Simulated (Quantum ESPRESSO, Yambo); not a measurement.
# SiC (P6_3mc): a self-consistent loop beyond G0W0, cycle by cycle, part 2 of 2

Wanted: G0W0 and self-consistent gaps of SiC (P6_3mc).

Quantum ESPRESSO 7.5 and Yambo 5.3.0; PBE and many-body steps on it, plane waves. Known limits of the many-body steps: not at the basis limit; coarse k mesh.

So far. Step 4 (G0W0): The gap on the mesh goes from 3.01 eV to 3.76 eV, a correction of +0.74 eV. Step 5 (evGW0, cycle 1): Against G0W0 in Yambo (3×3×2 mesh, 203 bands, screening to 163.3 eV, Godby-Needs plasmon pole), the gap moves by +0.098 eV.

### 6. evGW0, cycle 2

Level of this step: evGW0 on PBE, plane waves, norm-conserving pseudopotentials (Yambo).

The corrected levels of the last cycle go back in.

gw3.in

```
HF_and_locXC
gw0
dyson
ppa
em1d
rim_cut
RandQpts= 1000000
RandGvec= 1 RL
EXXRLvcs= 74 Ry
VXCRLvcs= 296 Ry
Chimod= "HARTREE"
% BndsRnXp
 1 | 203 |
%
NGsBlkXp= 12 Ry
% LongDrXp
 1 | 1 | 1 |
%
% GbndRnge
 1 | 203 |
%
DysSolver= "n"
ExtendOut
PPAPntXp= 27.21138 eV
% QPkrange
 1 | 6 | 7 | 24 |
%
GfnQPdb= "E < ./gw2_fix/ndb.QP"
```

Run with:

```bash
OMP_NUM_THREADS=1 mpirun -n 4 yambo -F gw3.in -J gw3,gw1_W -C gw3 > gw3.log
```

Log:

```text
 Yambo, version 5.3.0

 [02] CORE Variables Setup
 =========================

  [... cell, symmetries and grids as in the set-up ...]

  [02.05] Energies & Occupations
  ==============================

  [X] === General ===
  [X] Electronic Temperature                        :  0.000000  0.000000 [eV K]
  [X] Bosonic    Temperature                        :  0.000000  0.000000 [eV K]
  [X] Finite Temperature mode                       : no
  [X] El. density                                   :  0.38786E+24 [cm-3]
[...]
Sx RL components                                 :   5987

   QP @ state[ 1 ] K range                          :   1   6
   QP @ state[ 1 ] b range                          :   7  24
   GF energies kind                                 : Perdew, Burke & Ernzerhof(X)+Perdew, Burke & Ernzerhof(C)+ E < ./gw1/ndb.QP + @E Fit+ E < ./gw2_fix/
   GF WF`s kind                                     : Perdew, Burke & Ernzerhof(X)+Perdew, Burke & Ernzerhof(C)
   Xs energies kind                                 : Perdew, Burke & Ernzerhof(X)+Perdew, Burke & Ernzerhof(C)
   Xs WF`s kind                                     : Perdew, Burke & Ernzerhof(X)+Perdew, Burke & Ernzerhof(C)

 [13] Game Over & Game summary
```

This step gave:

```yaml
quasiparticle_gap_on_the_mesh: 3.868 eV
gap_of_the_density_functional_on_the_mesh: 3.011 eV
k_of_the_valence_top: 0, 0, 0
k_of_the_conduction_bottom: 0, 0.3333, 0
least_direct_quasiparticle_gap_on_the_computed_points: 4.877 eV
```

Against the cycle before, the gap moves by +0.014 eV.

The program's own table gives 4.005 eV, which is too large where the input levels are shifted: this version takes Σc at the unshifted level E₀, yet steps from the shifted one. The value above is the Newton step from E₀, E₀ + Z(Σc + Σx − Vxc), rebuilt from the printed columns.

### 7. evGW0, cycle 3

gw4.in, as its differences from gw3.in of step 6:

```diff
@@ -27,2 +27,2 @@
 %
-GfnQPdb= "E < ./gw2_fix/ndb.QP"
+GfnQPdb= "E < ./gw3_fix/ndb.QP"
```

Run with:

```bash
OMP_NUM_THREADS=1 mpirun -n 4 yambo -F gw4.in -J gw4,gw1_W -C gw4 > gw4.log
```

Log:

```text
 Yambo, version 5.3.0

 [02] CORE Variables Setup
 =========================

  [... cell, symmetries and grids as in the set-up ...]

  [02.05] Energies & Occupations
  ==============================

  [X] === General ===
  [X] Electronic Temperature                        :  0.000000  0.000000 [eV K]
  [X] Bosonic    Temperature                        :  0.000000  0.000000 [eV K]
  [X] Finite Temperature mode                       : no
  [X] El. density                                   :  0.38786E+24 [cm-3]
[...]
Sx RL components                                 :   5987

   QP @ state[ 1 ] K range                          :   1   6
   QP @ state[ 1 ] b range                          :   7  24
   GF energies kind                                 : Perdew, Burke & Ernzerhof(X)+Perdew, Burke & Ernzerhof(C)+ E < ./gw1/ndb.QP + @E Fit+ E < ./gw2_fix/
   GF WF`s kind                                     : Perdew, Burke & Ernzerhof(X)+Perdew, Burke & Ernzerhof(C)
   Xs energies kind                                 : Perdew, Burke & Ernzerhof(X)+Perdew, Burke & Ernzerhof(C)
   Xs WF`s kind                                     : Perdew, Burke & Ernzerhof(X)+Perdew, Burke & Ernzerhof(C)

 [13] Game Over & Game summary
```

Numbers from this step:

```yaml
quasiparticle_gap_on_the_mesh: 3.871 eV
gap_of_the_density_functional_on_the_mesh: 3.011 eV
k_of_the_valence_top: 0, 0, 0
k_of_the_conduction_bottom: 0, 0.3333, 0
least_direct_quasiparticle_gap_on_the_computed_points: 4.880 eV
```

Against the cycle before, the gap moves by +0.002 eV.

The program's own table gives 4.010 eV, which is too large where the input levels are shifted: this version takes Σc at the unshifted level E₀, yet steps from the shifted one. The value above is the Newton step from E₀, E₀ + Z(Σc + Σx − Vxc), rebuilt from the printed columns.

### 8. evGW, cycle 1

This step: evGW on PBE, plane waves, norm-conserving pseudopotentials.

gw5.in, as its differences from gw4.in of step 7:

```diff
@@ -27,2 +27,3 @@
 %
-GfnQPdb= "E < ./gw3_fix/ndb.QP"
+GfnQPdb= "E < ./gw1/ndb.QP"
+XfnQPdb= "E < ./gw1/ndb.QP"
```

Run with:

```bash
OMP_NUM_THREADS=1 mpirun -n 4 yambo -F gw5.in -J gw5 -C gw5 > gw5.log
```

Log:

```text
 Yambo, version 5.3.0

 [02] CORE Variables Setup
 =========================

  [... cell, symmetries and grids as in the set-up ...]

  [02.05] Energies & Occupations
  ==============================

  [X] === General ===
  [X] Electronic Temperature                        :  0.000000  0.000000 [eV K]
  [X] Bosonic    Temperature                        :  0.000000  0.000000 [eV K]
  [X] Finite Temperature mode                       : no
  [X] El. density                                   :  0.38786E+24 [cm-3]
[...]
Sx RL components                                 :   5987

   QP @ state[ 1 ] K range                          :   1   6
   QP @ state[ 1 ] b range                          :   7  24
   GF energies kind                                 : Perdew, Burke & Ernzerhof(X)+Perdew, Burke & Ernzerhof(C)+ E < ./gw1/ndb.QP + @E Fit
   GF WF`s kind                                     : Perdew, Burke & Ernzerhof(X)+Perdew, Burke & Ernzerhof(C)
   Xs energies kind                                 : Perdew, Burke & Ernzerhof(X)+Perdew, Burke & Ernzerhof(C)
   Xs WF`s kind                                     : Perdew, Burke & Ernzerhof(X)+Perdew, Burke & Ernzerhof(C)

 [15] Game Over & Game summary
```

Numbers from this step:

- quasiparticle gap on the mesh: 4.003 eV
- gap of the density functional on the mesh: 3.011 eV
- k of the valence top: 0, 0, 0
- k of the conduction bottom: 0, 0.3333, 0
- least direct quasiparticle gap on the computed points: 5.023 eV

Against G0W0 in Yambo (3×3×2 mesh, 203 bands, screening to 163.3 eV, Godby-Needs plasmon pole), the gap moves by +0.247 eV.

The program's own table gives 4.116 eV, which is too large where the input levels are shifted: this version takes Σc at the unshifted level E₀, yet steps from the shifted one. The value above is the Newton step from E₀, E₀ + Z(Σc + Σx − Vxc), rebuilt from the printed columns.

### 9. evGW, cycle 2

gw6.in, as its differences from gw5.in of step 8:

```diff
@@ -27,3 +27,3 @@
 %
-GfnQPdb= "E < ./gw1/ndb.QP"
-XfnQPdb= "E < ./gw1/ndb.QP"
+GfnQPdb= "E < ./gw5_fix/ndb.QP"
+XfnQPdb= "E < ./gw5_fix/ndb.QP"
```

Run with:

```bash
OMP_NUM_THREADS=1 mpirun -n 4 yambo -F gw6.in -J gw6 -C gw6 > gw6.log
```

Log:

```text
 Yambo, version 5.3.0

 [02] CORE Variables Setup
 =========================

  [... cell, symmetries and grids as in the set-up ...]

  [02.05] Energies & Occupations
  ==============================

  [X] === General ===
  [X] Electronic Temperature                        :  0.000000  0.000000 [eV K]
  [X] Bosonic    Temperature                        :  0.000000  0.000000 [eV K]
  [X] Finite Temperature mode                       : no
  [X] El. density                                   :  0.38786E+24 [cm-3]
[...]
Sx RL components                                 :   5987

   QP @ state[ 1 ] K range                          :   1   6
   QP @ state[ 1 ] b range                          :   7  24
   GF energies kind                                 : Perdew, Burke & Ernzerhof(X)+Perdew, Burke & Ernzerhof(C)+ E < ./gw1/ndb.QP + @E Fit+ E < ./gw5_fix/
   GF WF`s kind                                     : Perdew, Burke & Ernzerhof(X)+Perdew, Burke & Ernzerhof(C)
   Xs energies kind                                 : Perdew, Burke & Ernzerhof(X)+Perdew, Burke & Ernzerhof(C)
   Xs WF`s kind                                     : Perdew, Burke & Ernzerhof(X)+Perdew, Burke & Ernzerhof(C)

 [15] Game Over & Game summary
```

Numbers from this step:

| Quantity | Value |
| --- | --- |
| quasiparticle gap on the mesh | 4.079 eV |
| gap of the density functional on the mesh | 3.011 eV |
| k of the valence top | 0, 0, 0 |
| k of the conduction bottom | 0, 0.3333, 0 |
| least direct quasiparticle gap on the computed points | 5.111 eV |

Against the cycle before, the gap moves by +0.076 eV.

The program's own table gives 4.227 eV, which is too large where the input levels are shifted: this version takes Σc at the unshifted level E₀, yet steps from the shifted one. The value above is the Newton step from E₀, E₀ + Z(Σc + Σx − Vxc), rebuilt from the printed columns.

### 10. evGW, cycle 3

gw7.in, as its differences from gw6.in of step 9:

```diff
@@ -27,3 +27,3 @@
 %
-GfnQPdb= "E < ./gw5_fix/ndb.QP"
-XfnQPdb= "E < ./gw5_fix/ndb.QP"
+GfnQPdb= "E < ./gw6_fix/ndb.QP"
+XfnQPdb= "E < ./gw6_fix/ndb.QP"
```

Run with:

```bash
OMP_NUM_THREADS=1 mpirun -n 4 yambo -F gw7.in -J gw7 -C gw7 > gw7.log
```

Log:

```text
 Yambo, version 5.3.0

 [02] CORE Variables Setup
 =========================

  [... cell, symmetries and grids as in the set-up ...]

  [02.05] Energies & Occupations
  ==============================

  [X] === General ===
  [X] Electronic Temperature                        :  0.000000  0.000000 [eV K]
  [X] Bosonic    Temperature                        :  0.000000  0.000000 [eV K]
  [X] Finite Temperature mode                       : no
  [X] El. density                                   :  0.38786E+24 [cm-3]
[...]
Sx RL components                                 :   5987

   QP @ state[ 1 ] K range                          :   1   6
   QP @ state[ 1 ] b range                          :   7  24
   GF energies kind                                 : Perdew, Burke & Ernzerhof(X)+Perdew, Burke & Ernzerhof(C)+ E < ./gw1/ndb.QP + @E Fit+ E < ./gw5_fix/
   GF WF`s kind                                     : Perdew, Burke & Ernzerhof(X)+Perdew, Burke & Ernzerhof(C)
   Xs energies kind                                 : Perdew, Burke & Ernzerhof(X)+Perdew, Burke & Ernzerhof(C)
   Xs WF`s kind                                     : Perdew, Burke & Ernzerhof(X)+Perdew, Burke & Ernzerhof(C)

 [15] Game Over & Game summary
```

Numbers from this step:

* quasiparticle gap on the mesh: 4.102 eV
* gap of the density functional on the mesh: 3.011 eV
* k of the valence top: 0, 0, 0
* k of the conduction bottom: 0, 0.3333, 0
* least direct quasiparticle gap on the computed points: 5.137 eV

Against the cycle before, the gap moves by +0.023 eV.

The program's own table gives 4.260 eV, which is too large where the input levels are shifted: this version takes Σc at the unshifted level E₀, yet steps from the shifted one. The value above is the Newton step from E₀, E₀ + Z(Σc + Σx − Vxc), rebuilt from the printed columns.

### 11. evGW, cycle 4

gw8.in, as its differences from gw7.in of step 10:

```diff
@@ -27,3 +27,3 @@
 %
-GfnQPdb= "E < ./gw6_fix/ndb.QP"
-XfnQPdb= "E < ./gw6_fix/ndb.QP"
+GfnQPdb= "E < ./gw7_fix/ndb.QP"
+XfnQPdb= "E < ./gw7_fix/ndb.QP"
```

Run with:

```bash
OMP_NUM_THREADS=1 mpirun -n 4 yambo -F gw8.in -J gw8 -C gw8 > gw8.log
```

Log:

```text
 Yambo, version 5.3.0

 [02] CORE Variables Setup
 =========================

  [... cell, symmetries and grids as in the set-up ...]

  [02.05] Energies & Occupations
  ==============================

  [X] === General ===
  [X] Electronic Temperature                        :  0.000000  0.000000 [eV K]
  [X] Bosonic    Temperature                        :  0.000000  0.000000 [eV K]
  [X] Finite Temperature mode                       : no
  [X] El. density                                   :  0.38786E+24 [cm-3]
[...]
Sx RL components                                 :   5987

   QP @ state[ 1 ] K range                          :   1   6
   QP @ state[ 1 ] b range                          :   7  24
   GF energies kind                                 : Perdew, Burke & Ernzerhof(X)+Perdew, Burke & Ernzerhof(C)+ E < ./gw1/ndb.QP + @E Fit+ E < ./gw5_fix/
   GF WF`s kind                                     : Perdew, Burke & Ernzerhof(X)+Perdew, Burke & Ernzerhof(C)
   Xs energies kind                                 : Perdew, Burke & Ernzerhof(X)+Perdew, Burke & Ernzerhof(C)
   Xs WF`s kind                                     : Perdew, Burke & Ernzerhof(X)+Perdew, Burke & Ernzerhof(C)

 [15] Game Over & Game summary
```

This step gave:

* quasiparticle gap on the mesh: 4.108 eV
* gap of the density functional on the mesh: 3.011 eV
* k of the valence top: 0, 0, 0
* k of the conduction bottom: 0, 0.3333, 0
* least direct quasiparticle gap on the computed points: 5.144 eV

Against the cycle before, the gap moves by +0.007 eV.

The program's own table gives 4.270 eV, which is too large where the input levels are shifted: this version takes Σc at the unshifted level E₀, yet steps from the shifted one. The value above is the Newton step from E₀, E₀ + Z(Σc + Σx − Vxc), rebuilt from the printed columns.

### 12. Side by side

| run | mesh | bands | screening cutoff (eV) | DFT gap (eV) | gap on the mesh (eV) | direct (eV) |
| --- | --- | --- | --- | --- | --- | --- |
| G0W0 | 3×3×2 | 203 | 163.3 | 3.011 | 3.756 | 4.736 |
| evGW0, cycle 1 | 3×3×2 | 203 | 163.3 | 3.011 | 3.854 | 4.859 |
| evGW0, cycle 2 | 3×3×2 | 203 | 163.3 | 3.011 | 3.868 | 4.877 |
| evGW0, cycle 3 | 3×3×2 | 203 | 163.3 | 3.011 | 3.871 | 4.880 |
| evGW, cycle 1 | 3×3×2 | 203 | 163.3 | 3.011 | 4.003 | 5.023 |
| evGW, cycle 2 | 3×3×2 | 203 | 163.3 | 3.011 | 4.079 | 5.111 |
| evGW, cycle 3 | 3×3×2 | 203 | 163.3 | 3.011 | 4.102 | 5.137 |
| evGW, cycle 4 | 3×3×2 | 203 | 163.3 | 3.011 | 4.108 | 5.144 |

### 13. What came out

```yaml
g0w0: 3.756 eV
evgw0_cycle_1: 3.854 eV
evgw0_cycle_2: 3.868 eV
evgw0_cycle_3: 3.871 eV
evgw_cycle_1: 4.003 eV
evgw_cycle_2: 4.079 eV
evgw_cycle_3: 4.102 eV
evgw_cycle_4: 4.108 eV
known_limits: not at the basis limit; coarse k mesh
```

**Reading.** evGW0 ends at 3.87 eV, +0.11 eV from G0W0, after 3 cycles; the last moved the gap by 0.002 eV. evGW ends at 4.11 eV, +0.35 eV from G0W0, after 4 cycles; the last moved the gap by 0.007 eV. Against experiment, by evGW, cycle 4: the gap of 4.11 eV lies +0.82 eV from the measured 3.285 eV (kind not stated, quoted 2018); the gap of 4.11 eV lies +0.85 eV from the measured 3.26 eV (kind not stated, quoted 2023); the gap of 4.11 eV lies +0.91 eV from the measured 3.2 eV (kind not stated, quoted 2020). These are gaps on the mesh, at modest bands and cutoff. The calculation has static nuclei and no excitons; a measured gap holds zero-point and thermal motion, which mostly lowers it. Bands and cutoff are finite, so the gap is not at the basis limit. The miss can reach some tenths of an eV and take either sign; the mesh is an error of its own. A denser mesh or path gives a starting gap of 2.23 eV: the GW mesh misses a band edge, so its gaps are not the fundamental one. The 3×3×2 mesh is coarse for this cell, which bears on the long-range parts of exchange and screening.

[Paths, hosts, dates, memory and timing lines, banners, echoed tables and standing remarks are left out of the program output.]

[Logs are printed without paths, hosts, clocks, repeated set-up lines and the standing remarks that a program may print on its own settings, such as how far it seeks lower states.]

[Runs of the session that timed out or met a known fault of the program may be left out.]

[Hosts, paths, dates, database ids (printed as entryN), source tags and the programs' standing remarks are cut or masked in the printed files.]
